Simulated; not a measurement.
# IrO2 (P4_2/mnm): modes against biaxial strain in the (001) plane, that of a and b, part 2 of 3

Aim: how do the optical modes of IrO2 (P4_2/mnm) shift and split under this strain?

DFT PBEsol, scalar-relativistic, plane waves, PAW; PAW set soft_1.

So far. Step 3 (Tight relaxation): The largest force component left is 0.16 meV/Å and the pressure is -0.003 GPa, within the tolerances set. The cell now holds 10.51 Å³/atom.

## 4. Modes at rest

The force constants come from the linear response of the density to a displacement.

The modes at rest are the reference of the series.

The input, input.yaml:

```yaml
crystal:
  lattice:
    - [4.4713234096, 0.0, 0.0]
    - [0.0, 4.4713234096, 0.0]
    - [0.0, 0.0, 3.1537397602]
  atoms:
    - { symbol: O, position: [0.3087991353, 0.3087991353, 0.0] }
    - { symbol: O, position: [0.1912008647, 0.8087991353, 0.5] }
    - { symbol: O, position: [0.6912008647, 0.6912008647, 0.0] }
    - { symbol: O, position: [0.8087991353, 0.1912008647, 0.5] }
    - { symbol: Ir, position: [0.0, 0.0, 0.0] }
    - { symbol: Ir, position: [0.5, 0.5, 0.5] }
kpoints:
  mp_grid: { grid: [8, 8, 12] }
hamiltonian:
  xc: pbesol
  pseudopotentials: { kind: paw, paw: { folder: soft_1 }, xc_functional: pbe }
scf:
  occupations: { method: methfessel_paxton, width: 0.2 }
output:
  eigenvalues: true
phonons:
  method: dfpt
```

The run is started by

```bash
> dft run input.yaml --threads 4 --pin off --max-ram 16384MiB --backend cpu --events-out ev --progress --plain --runs-dir out
```

Numbers of over 12 decimals in the logs are rounded to 6 here.

The program printed:

```text
zone centre: on kpoints.mp_grid the ground state, and the responses unless they are solved on pairs of k-points, stand on 238 of the mesh's 768 k-points, reduced under 2 symmetry operations, with k and −k counted as one. Each operation leaves every solved displacement unchanged or reverses it
[...]
Crystal: 6 atoms, lattice volume = 63.052 Å³
Basis set: ecut = 420 eV, 1243 PW (Γ), exchange–correlation on 60×60×48 points (8 copies of the dense FFT grid, shifted against one another)
Bands: 35, of which v1, the nominal top of the filled ones, is band 29 counted from 1 (28 counted from 0)
Symmetry: 16 space group operations
k-points: 238 of 768 (irreducible under 2 space group operations, time reversal used)
[...]
SCF iter   1: F=—  HF=-25839.627908 eV  |F-HF|=—  |Δ(HF+E_count)|=         —  Δρ=9.31e-2  dr2=2.06e0  ethr=3.10e-3  ⟨swp⟩=5.1  Hψ=31058  notcnv=0
[...]
SCF iter  11: F=-25839.340022 eV  HF=-25839.340022 eV  |F-HF|=0.00e0  |Δ(HF+E_count)|=  2.18e-11  S|Δr|=    0.00e0  Δρ=4.60e-8  dr2=8.80e-13  ethr=1.00e-12  ⟨swp⟩=10.2  Hψ=39323  notcnv=0
SCF 1 converged in 11 iterations: F = -25839.340022 eV  dr2 = 8.80e-13
[...]
DFPT response loops at Γ: preconditioner auto → Kerker (q_TF=auto, 2.691 Å⁻¹) (partly filled bands, converged f_vac=0.024); β = 1.00, the filter's whole step (`scf.mixing.beta` (0.50) is not read by the response loops under this deck's `scf.mixing.preconditioner`; to damp them name `kerker` or `kerker_dos`, under which they read `scf.mixing.beta`, and type it under 1.00, their step now; both keys bind the ground state too); Broyden in place of MSR1
SCF converged after 11 iterations
[...]
Free energy (F): -25839.340022 eV
[...]
Internal energy: -25839.343999 eV  (E = F + TS)
E sigma→0 (E₀):  -25839.341016 eV
Entropy (-TS):   0.003977 eV (0.663 meV/atom)
Fermi energy:    14.668935 eV
[...]
--- Band table (eV; the first three rows and the last of 238) ---
  k-point 0: bands = [... 25 lower, 12.1772, 12.2659, 12.2727, 12.4293, 15.5042, 15.9612, 18.8366, 18.9341, ... 2 higher]
  k-point 1: bands = [... 25 lower, 12.3320, 12.5143, 12.6747, 12.6747, 15.6735, 15.8871, 18.7252, 18.7252, ... 2 higher]
  k-point 2: bands = [... 25 lower, 12.6309, 12.7484, 13.3382, 13.3382, 15.6718, 16.1088, 18.2558, 18.2558, ... 2 higher]
  k-point 237: bands = [... 25 lower, 12.7970, 13.3925, 13.3925, 14.1715, 14.1715, 16.9429, 16.9429, 17.9684, ... 2 higher]
--- Phonons (Γ-DFPT): 4 representative perturbations + reference, on 238 of 768 k-points (Σ response iterations 14) ---
  k mesh reduced under 2 symmetry operations, with k and −k counted as one. Each operation leaves every solved displacement unchanged or reverses it
  ASR residual: 4.636e-5 → 0.000e0 eV/Å²; symmetrization residual: 3.541e-6 eV/Å²
  ASR residual per site (eV/Å²): 4.64e-5 4.64e-5 4.64e-5 4.64e-5 2.04e-5 2.04e-5
  Γ frequencies (cm⁻¹): 0.00 0.00 0.00 179.01 183.23 235.80 235.80 371.87 373.43 373.43 570.60 570.60 696.76 712.79 736.09 747.68 749.83 749.83
  non-analytic LO–TO correction: not included (Born effective charges unavailable; polar crystals: no LO–TO splitting at Γ)
```

Wall time 2.1 min (4 threads of Arm Neoverse N1, shared host); peak memory 1.7 GiB.

This step gave:

```yaml
sum_rule_residual_before_enforcement: 4.64e-5 eV/Å²
point_group: 4/mmm
highest_optical_mode_at_the_zone_centre_no_lo_to_term: 749.8 cm⁻¹
lowest_optical_zone_centre_mode: 179.0 cm⁻¹
```

Patterns of degenerate modes are one choice out of their space. The modes at Γ (shares of kinetic energy by element, %):

| mode | frequency (cm⁻¹) | symmetry | O % | Ir % |
| --- | --- | --- | --- | --- |
| 1 | 0.0 | acoustic | 14 | 86 |
| 2 | 0.0 | acoustic | 14 | 86 |
| 3 | 0.0 | acoustic | 14 | 86 |
| 4 | 179.0 | B1g | 100 | 0 |
| 5 | 183.2 | B1u | 3 | 97 |
| 6 | 235.8 | Eu | 3 | 97 |
| 7 | 235.8 | Eu | 3 | 97 |
| 8 | 371.9 | A2g | 100 | 0 |
| 9 | 373.4 | Eu | 90 | 10 |
| 10 | 373.4 | Eu | 90 | 10 |
| 11 | 570.6 | Eg | 100 | 0 |
| 12 | 570.6 | Eg | 100 | 0 |
| 13 | 696.8 | A2u | 86 | 14 |
| 14 | 712.8 | B1u | 97 | 3 |
| 15 | 736.1 | B2g | 100 | 0 |
| 16 | 747.7 | A1g | 100 | 0 |
| 17 | 749.8 | Eu | 93 | 7 |
| 18 | 749.8 | Eu | 93 | 7 |

Displacements in mode 4 (179.0 cm⁻¹), the largest set to 1:
```
O1  -1.00  1.00  0.00
O2   1.00  1.00  0.00
O3   1.00 -1.00  0.00
O4  -1.00 -1.00  0.00
Ir5  0.00  0.00  0.00
Ir6  0.00  0.00  0.00
```

Displacements in mode 13 (696.8 cm⁻¹), the largest set to 1:
```
O1   0.00  0.00  1.00
O2   0.00  0.00  1.00
O3   0.00  0.00  1.00
O4   0.00  0.00  1.00
Ir5  0.00  0.00 -0.17
Ir6  0.00  0.00 -0.17
```

Before it was imposed, the acoustic sum rule was missed by 4.6e-5 eV/Å². Small misses are needed for a sound result but don't prove that mesh and cutoff are converged. The lowest optical mode is real, 179 cm⁻¹.

## 5. Relaxation of a member: biaxial strain of +4 % in the (001) plane, that of a and b

The cell takes a biaxial strain of +4 % in the (001) plane, that of a and b. The strained lengths are held, while the rest of the cell and the atoms relax.

input.yaml, the sections that differ from step 4:

```yaml
crystal:
  lattice:
    - [4.650176346, 0.0, 0.0]
    - [0.0, 4.650176346, 0.0]
    - [0.0, 0.0, 3.0909958157]
  atoms:
    - { symbol: O, position: [0.3054897841, 0.3054897841, 0.0] }
    - { symbol: O, position: [0.1945102159, 0.8054897841, 0.5] }
    - { symbol: O, position: [0.6945102159, 0.6945102159, 0.0] }
    - { symbol: O, position: [0.8054897841, 0.1945102159, 0.5] }
    - { symbol: Ir, position: [0.0, 0.0, 0.0] }
    - { symbol: Ir, position: [0.5, 0.5, 0.5] }
output:
  forces: true
  stress: true
  eigenvalues: true
relax:
  adjacent_minimum: "off"
  f_tol: 0.001
  max_steps: 60
  cell: { stress_tol: 0.01, fix: [a, b, gamma] }
# kpoints, hamiltonian, scf: as in step 4
# phonons: removed
```

The program printed:

```text
[...]
Crystal: 6 atoms, lattice volume = 66.840 Å³
Basis set: ecut = 420 eV, 1291 PW (Γ), exchange–correlation on 64×64×48 points (8 copies of the dense FFT grid, shifted against one another)
Bands: 35, of which v1, the nominal top of the filled ones, is band 29 counted from 1 (28 counted from 0)
Symmetry: 16 space group operations
[...]
k-points: 105 of 768
[...]
cell:  # Å, volume = 66.3735 Å³
    - [4.650176346, 0.0, 0.0]
    - [0.0, 4.650176346, 0.0]
    - [0.0, 0.0, 3.069418]
  atoms:
    - { symbol: O, position: [0.304462, 0.304462, 0.0] }
    - { symbol: O, position: [0.195538, 0.804462, 0.500000] }
    - { symbol: O, position: [0.695538, 0.695538, 0.0] }
    - { symbol: O, position: [0.804462, 0.195538, 0.500000] }
    - { symbol: Ir, position: [0, 0, 0.0] }
    - { symbol: Ir, position: [0.500000, 0.500000, 0.500000] }
[key lines of the parts left out:]
SCF converged after 6 iterations
Free energy (F): -25839.073379 eV
Fermi energy:    13.526313 eV
P = ⅓ Tr σ = -10.5478 GPa (-105.478 kbar)
```

Wall time 48 s (4 threads); peak memory 0.5 GiB; 3 min of CPU time.

Relaxation path:

| step | energy less that of the first step (eV) | largest force component (eV/Å) | pressure (GPa) | volume (Å³) |
| --- | --- | --- | --- | --- |
| 1 | 0.0000 | 0.0352 | -12.47 | 66.84 |
| 2 | -0.0068 | 0.0180 | -10.32 | 66.34 |
| 3 | -0.0067 | 0.0088 | -10.53 | 66.38 |
| 4 | -0.0067 | 0.0019 | -10.56 | 66.39 |
| 5 | -0.0067 | 0.0000 | -10.56 | 66.38 |
| 6* | -0.0055 | 0.0001 | -10.59 | 66.38 |
| 7 | -0.0056 | 0.0000 | -10.55 | 66.37 |
| 8* | -0.0055 | 0.0000 | -10.55 | 66.37 |

Relaxation steps marked * repeat the geometry before them on a plane-wave basis chosen anew for their cell, so energy and pressure can jump there.

The run keeps the 16 symmetry operations that it works with, so distortions that break them were not tested.

| conventional cell, symmetrised | before | after | change |
| --- | --- | --- | --- |
| a (Å) | 4.650 | 4.650 | +0.0 % |
| b (Å) | 4.650 | 4.650 | +0.0 % |
| c (Å) | 3.091 | 3.069 | -0.7 % |
| volume (Å³/atom) | 11.14 | 11.06 | -0.7 % |

The relaxed structure:

```xyz
6
Lattice="4.6502 0.0000 0.0000 0.0000 4.6502 0.0000 0.0000 0.0000 3.0694" Properties=species:S:1:pos:R:3 pbc="T T T"
O     1.4158    1.4158    0.0000
O     0.9093    3.7409    1.5347
O     3.2344    3.2344    0.0000
O     3.7409    0.9093    1.5347
Ir    0.0000    0.0000    0.0000
Ir    2.3251    2.3251    1.5347
```

Numbers from this step:

* pressure: -10.55 GPa
* volume per atom: 11.06 Å³

The largest force component left is 0.011 meV/Å.

## 6. Zone-centre modes of the member: biaxial strain of +4 % in the (001) plane, that of a and b

The zone-centre modes follow for biaxial strain of +4 % in the (001) plane, that of a and b.

input.yaml, the sections that differ from step 5:

```yaml
crystal:
  lattice:
    - [4.650176346, 0.0, 0.0]
    - [0.0, 4.650176346, 0.0]
    - [0.0, 0.0, 3.0694177594]
  atoms:
    - { symbol: O, position: [0.3044617699, 0.3044617699, 0.0] }
    - { symbol: O, position: [0.1955382301, 0.8044617699, 0.5] }
    - { symbol: O, position: [0.6955382301, 0.6955382301, 0.0] }
    - { symbol: O, position: [0.8044617699, 0.1955382301, 0.5] }
    - { symbol: Ir, position: [0.0, 0.0, 0.0] }
    - { symbol: Ir, position: [0.5, 0.5, 0.5] }
output:
  eigenvalues: true
phonons:
  method: dfpt
# kpoints, hamiltonian, scf: as in step 5
# relax: removed
```

The program printed:

```text
[...]
Crystal: 6 atoms, lattice volume = 66.374 Å³
Basis set: ecut = 420 eV, 1275 PW (Γ), exchange–correlation on 64×64×48 points (8 copies of the dense FFT grid, shifted against one another)
Bands: 35, of which v1, the nominal top of the filled ones, is band 29 counted from 1 (28 counted from 0)
Symmetry: 16 space group operations
k-points: 238 of 768 (irreducible under 2 space group operations, time reversal used)
[...]
SCF iter   1: F=—  HF=-25839.438113 eV  |F-HF|=—  |Δ(HF+E_count)|=         —  Δρ=9.38e-2  dr2=2.44e0  ethr=3.10e-3  ⟨swp⟩=5.1  Hψ=30942  notcnv=0
[...]
SCF iter  11: F=-25839.073379 eV  HF=-25839.073379 eV  |F-HF|=0.00e0  |Δ(HF+E_count)|=  3.64e-12  S|Δr|=    0.00e0  Δρ=3.51e-8  dr2=4.59e-13  ethr=1.00e-12  ⟨swp⟩=10.0  Hψ=38968  notcnv=0
SCF 1 converged in 11 iterations: F = -25839.073379 eV  dr2 = 4.59e-13
[...]
SCF converged after 11 iterations
[...]
Free energy (F): -25839.073379 eV
[...]
Internal energy: -25839.076338 eV  (E = F + TS)
E sigma→0 (E₀):  -25839.074119 eV
Entropy (-TS):   0.002959 eV (0.493 meV/atom)
Fermi energy:    13.526312 eV
[...]
--- Band table (eV; the first three rows and the last of 238) ---
  k-point 0: bands = [... 25 lower, 11.0706, 11.3244, 11.3244, 11.6130, 14.0257, 14.7234, 17.2821, 17.4683, ... 2 higher]
  k-point 1: bands = [... 25 lower, 11.2071, 11.4804, 11.7416, 11.7416, 14.2110, 14.6486, 17.2975, 17.2975, ... 2 higher]
  k-point 2: bands = [... 25 lower, 11.4258, 11.6607, 12.3369, 12.3369, 14.4313, 14.6663, 16.9288, 16.9288, ... 2 higher]
  k-point 237: bands = [... 25 lower, 12.2389, 12.2636, 12.2636, 13.0062, 13.0062, 16.2114, 16.2114, 16.4588, ... 2 higher]
[...]
ASR residual: 1.837e-5 → 0.000e0 eV/Å²; symmetrization residual: 2.498e-6 eV/Å²
  ASR residual per site (eV/Å²): 1.84e-5 1.84e-5 1.84e-5 1.84e-5 9.20e-6 9.20e-6
[...]
```

Run time: 2.2 min. Hardware: 4 threads; peak memory 1.8 GiB; 8.2 min of CPU time.

Numbers from this step:

- sum-rule residual before enforcement: 1.84e-5 eV/Å²
- highest optical mode at the zone centre (no LO-TO term): 690.5 cm⁻¹
- lowest optical zone-centre mode: 172.9 cm⁻¹

Patterns of degenerate modes are one choice out of their space. The modes at Γ (shares of kinetic energy by element, %):

| mode | frequency (cm⁻¹) | symmetry | O % | Ir % |
| --- | --- | --- | --- | --- |
| 1 | 0.0 | acoustic | 14 | 86 |
| 2 | 0.0 | acoustic | 14 | 86 |
| 3 | 0.0 | acoustic | 14 | 86 |
| 4 | 172.9 | B1u | 3 | 97 |
| 5 | 195.3 | B1g | 100 | 0 |
| 6 | 209.6 | Eu | 2 | 98 |
| 7 | 209.6 | Eu | 2 | 98 |
| 8 | 358.3 | Eu | 91 | 9 |
| 9 | 358.3 | Eu | 91 | 9 |
| 10 | 373.9 | A2g | 100 | 0 |
| 11 | 532.2 | Eg | 100 | 0 |
| 12 | 532.2 | Eg | 100 | 0 |
| 13 | 638.3 | B2g | 100 | 0 |
| 14 | 649.7 | A1g | 100 | 0 |
| 15 | 660.7 | Eu | 93 | 7 |
| 16 | 660.7 | Eu | 93 | 7 |
| 17 | 677.0 | A2u | 86 | 14 |
| 18 | 690.5 | B1u | 97 | 3 |

Displacements in mode 4 (172.9 cm⁻¹), the largest set to 1:
```
O1   0.00  0.00 -0.42
O2   0.00  0.00  0.42
O3   0.00  0.00 -0.42
O4   0.00  0.00  0.42
Ir5  0.00  0.00  1.00
Ir6  0.00  0.00 -1.00
```

Displacements in mode 6 (209.6 cm⁻¹), the largest set to 1:
```
O1  -0.36  0.07  0.00
O2   0.36  0.00  0.00
O3  -0.36  0.07  0.00
O4   0.36  0.00  0.00
Ir5  1.00 -0.11  0.00
Ir6 -1.00  0.09  0.00
```

The lowest optical mode is real, 173 cm⁻¹, and the highest lies at 690.5 cm⁻¹.

For the highest optical mode at the zone centre (no LO-TO term), step 4 gave 750 cm⁻¹; this run, with strain 4 %, gives 690 cm⁻¹ (-8 %).

## 7. Relaxation of a member: biaxial strain of -4 % in the (001) plane, that of a and b

The cell takes a biaxial strain of -4 % in the (001) plane, that of a and b. The strained lengths are held, while the rest of the cell and the atoms relax.

input.yaml, the sections that differ from step 6:

```yaml
crystal:
  lattice:
    - [4.2924704732, 0.0, 0.0]
    - [0.0, 4.2924704732, 0.0]
    - [0.0, 0.0, 3.213204739]
  atoms:
    - { symbol: O, position: [0.3123082135, 0.3123082135, 0.0] }
    - { symbol: O, position: [0.1876917865, 0.8123082135, 0.5] }
    - { symbol: O, position: [0.6876917865, 0.6876917865, 0.0] }
    - { symbol: O, position: [0.8123082135, 0.1876917865, 0.5] }
    - { symbol: Ir, position: [0.0, 0.0, 0.0] }
    - { symbol: Ir, position: [0.5, 0.5, 0.5] }
output:
  forces: true
  stress: true
  eigenvalues: true
relax:
  adjacent_minimum: "off"
  f_tol: 0.001
  max_steps: 60
  cell: { stress_tol: 0.01, fix: [a, b, gamma] }
# kpoints, hamiltonian, scf: as in step 6
# phonons: removed
```

The program printed:

```text
[...]
Crystal: 6 atoms, lattice volume = 59.204 Å³
Basis set: ecut = 420 eV, 1131 PW (Γ), exchange–correlation on 60×60×48 points (8 copies of the dense FFT grid, shifted against one another)
Bands: 35, of which v1, the nominal top of the filled ones, is band 29 counted from 1 (28 counted from 0)
Symmetry: 16 space group operations
[...]
k-points: 105 of 768
[...]
cell:  # Å, volume = 59.5583 Å³
    - [4.2924704732, 0, 0]
    - [0, 4.2924704732, 0]
    - [0, 0, 3.232421]
  atoms:
    - { symbol: O, position: [0.313502, 0.313502, 0] }
    - { symbol: O, position: [0.186498, 0.813502, 0.500000] }
    - { symbol: O, position: [0.686498, 0.686498, 0] }
    - { symbol: O, position: [0.813502, 0.186498, 0.500000] }
    - { symbol: Ir, position: [0, 0, 0] }
    - { symbol: Ir, position: [0.5, 0.5, 0.500000] }
[key lines of the parts left out:]
SCF converged after 6 iterations
Free energy (F): -25839.003189 eV
Fermi energy:    15.966260 eV
P = ⅓ Tr σ = 15.3937 GPa (153.937 kbar)
```

The job ended after 33 s (4 threads; peak memory 0.47 GiB; 2.1 min of CPU time).

Step by step:

| step | energy less that of the first step (eV) | largest force component (eV/Å) | pressure (GPa) | volume (Å³) |
| --- | --- | --- | --- | --- |
| 1 | 0.0000 | 0.1527 | 18.16 | 59.20 |
| 2 | -0.0062 | 0.0028 | 15.09 | 59.59 |
| 3 | -0.0064 | 0.0042 | 15.35 | 59.56 |
| 4 | -0.0064 | 0.0001 | 15.38 | 59.56 |
| 5* | -0.0075 | 0.0001 | 15.41 | 59.56 |
| 6 | -0.0075 | 0.0000 | 15.39 | 59.56 |
| 7* | -0.0075 | 0.0000 | 15.39 | 59.56 |

Relaxation steps marked * repeat the geometry before them on a plane-wave basis chosen anew for their cell, so energy and pressure can jump there.

The run keeps the 16 symmetry operations that it works with, so distortions that break them were not tested.

| conventional cell, symmetrised | before | after | change |
| --- | --- | --- | --- |
| a (Å) | 4.292 | 4.292 | -0.0 % |
| b (Å) | 4.292 | 4.292 | -0.0 % |
| c (Å) | 3.213 | 3.232 | +0.6 % |
| volume (Å³/atom) | 9.87 | 9.93 | +0.6 % |

The relaxed structure:

```xyz
6
Lattice="4.2925 0.0000 0.0000 0.0000 4.2925 0.0000 0.0000 0.0000 3.2324" Properties=species:S:1:pos:R:3 pbc="T T T"
O     1.3457    1.3457    0.0000
O     0.8005    3.4919    1.6162
O     2.9468    2.9468    0.0000
O     3.4919    0.8005    1.6162
Ir    0.0000    0.0000    0.0000
Ir    2.1462    2.1462    1.6162
```

Numbers from this step:

```yaml
pressure: 15.39 GPa
volume_per_atom: 9.926 Å³
```

The largest force component left is 0.0024 meV/Å.

(Part 2 of 3 ends here.)

[Logs are printed without paths, hosts, clocks, repeated set-up lines and the standing remarks that a program may print on its own settings, such as how far it seeks lower states.]

[Hosts, paths, dates, database ids (printed as entryN), source tags and the programs' standing remarks are cut or masked in the printed files.]
